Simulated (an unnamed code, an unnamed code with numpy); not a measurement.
## SiO2 (Cristobalite): Seebeck coefficient, 900 K against p-type doping, fitted and tested on a withheld row

The database entry behind the starting cell lists a temperature of 340 K, so it need not match the best structure at ambient conditions.

System: SiO2 (Cristobalite), 4 Si and 8 O in the cell, space group P4_12_12. Cell as run: a = 5.029, b = 5.029, c = 7.010 Å, angles 90.0, 90.0, 90.0°, 12 atoms. From the study “SiO2 (Cristobalite): band edges, effective masses and transport”.

Method: DFT PBEsol, scalar-relativistic, plane waves, PAW; PAW set soft_1 (unnamed code). Settings shared by all rows: cutoff 600 eV. At 300 K and 1e18 cm⁻³ the holes give a Lorenz number of 2.62e-8 V²/K², against 1.86e-8 for one parabolic band: non-parabolic or further bands raise it, and so does an edge that the interpolation resolves poorly, so the value is rough. Semilocal functionals usually give gaps that are too small, and light masses that are too light along with them.

Boltzmann transport in rigid bands with a constant relaxation time, without phonon drag. Mean of the diagonal.

The table, with one value held back:

| p-type doping (cm⁻³) | Seebeck coefficient, 900 K (μV/K) |
| --- | --- |
| 1.000e17 | 1027.4 |
| 1.000e18 | 829.0 |
| 3.000e18 | 734.4 |
| 1.000e19 | 630.7 |
| 3.000e19 | 536.3 |
| 1.000e20 | ? |
| 3.000e20 | 340.7 |
| 1.000e21 | 242.5 |

Q: Choose a law, fit it, and give the withheld Seebeck coefficient, 900 K (p-type doping = 1.000e20 cm⁻³).

**Law.** For a non-degenerate semiconductor the Seebeck coefficient moves by (k/e) ln 10 = 198 μV/K for each decade of carriers, a straight line in log10 n. Only rows with |S| over 200 μV/K (a picked bound, near the onset of degeneracy) and past any maximum of |S| are used. In symbols, S = c0 + c1 log10 n, with Seebeck coefficient, 900 K in μV/K.

**Fit.** Least squares on 7 rows: the means are 19.0616 for log10 n and 620.143 for the value; the sums about the means are Sxx = 11.656 and Sxy = -2291.14. So c1 = Sxy/Sxx = -196.563 and c0 = 620.143 − c1 × 19.0616 = 4366.94.

```
p-type doping (cm⁻³)  log10 n  computed      fit  computed − fit
            1.000e17       17    1027.4  1025.37            2.03
            1.000e18       18     829.0   828.81            0.19
            3.000e18   18.477     734.4   735.05           -0.65
            1.000e19       19     630.7   632.24           -1.54
            3.000e19   19.477     536.3   538.48           -2.18
            3.000e20   20.477     340.7   341.92           -1.22
            1.000e21       21     242.5   239.12            3.38
```

The slope is -197 μV/K a decade, 99 % of the non-degenerate 198.

**Prediction.** At p-type doping = 1.000e20 cm⁻³, log10 n = 20, so the law predicts 435.68 μV/K. The computed value is 433.3 μV/K, 2.38 below the prediction (0.5 % of it). The row lies between fitted rows, so this is an interpolation. The miss is 1.3 times the rms residual of the fit, 1.88.

Measured cost of this study's runs, whether or not they are used above (unnamed code, PBEsol, SiO2, 12 atoms, k-mesh 4×4×4, cutoff 600 eV), all on 4 threads of Arm Neoverse V1, shared host:

| run | dense mesh | runs | wall time |
| --- | --- | --- | --- |
| SCF | – | 1 | 5.1 s |
| cell relaxation | – | 2 | 13 to 30 s each |
| SCF, dense-mesh levels and bands, from a saved state | 10×10×6 | 1 | 56 s |
| SCF and states at listed k-points, from a saved state | – | 1 | 55 s |

Each time is that of one step. Some steps read the files of earlier runs, which need not all be listed here.

[Launcher and loader lines and one remark on files are left out of these logs.]

[Logs are printed without paths, hosts, clocks, repeated set-up lines and the standing remarks that a program may print on its own settings, such as how far it seeks lower states.]

[Hosts, paths, dates, database ids (printed as entryN), source tags and the programs' standing remarks are cut or masked in the printed files.]
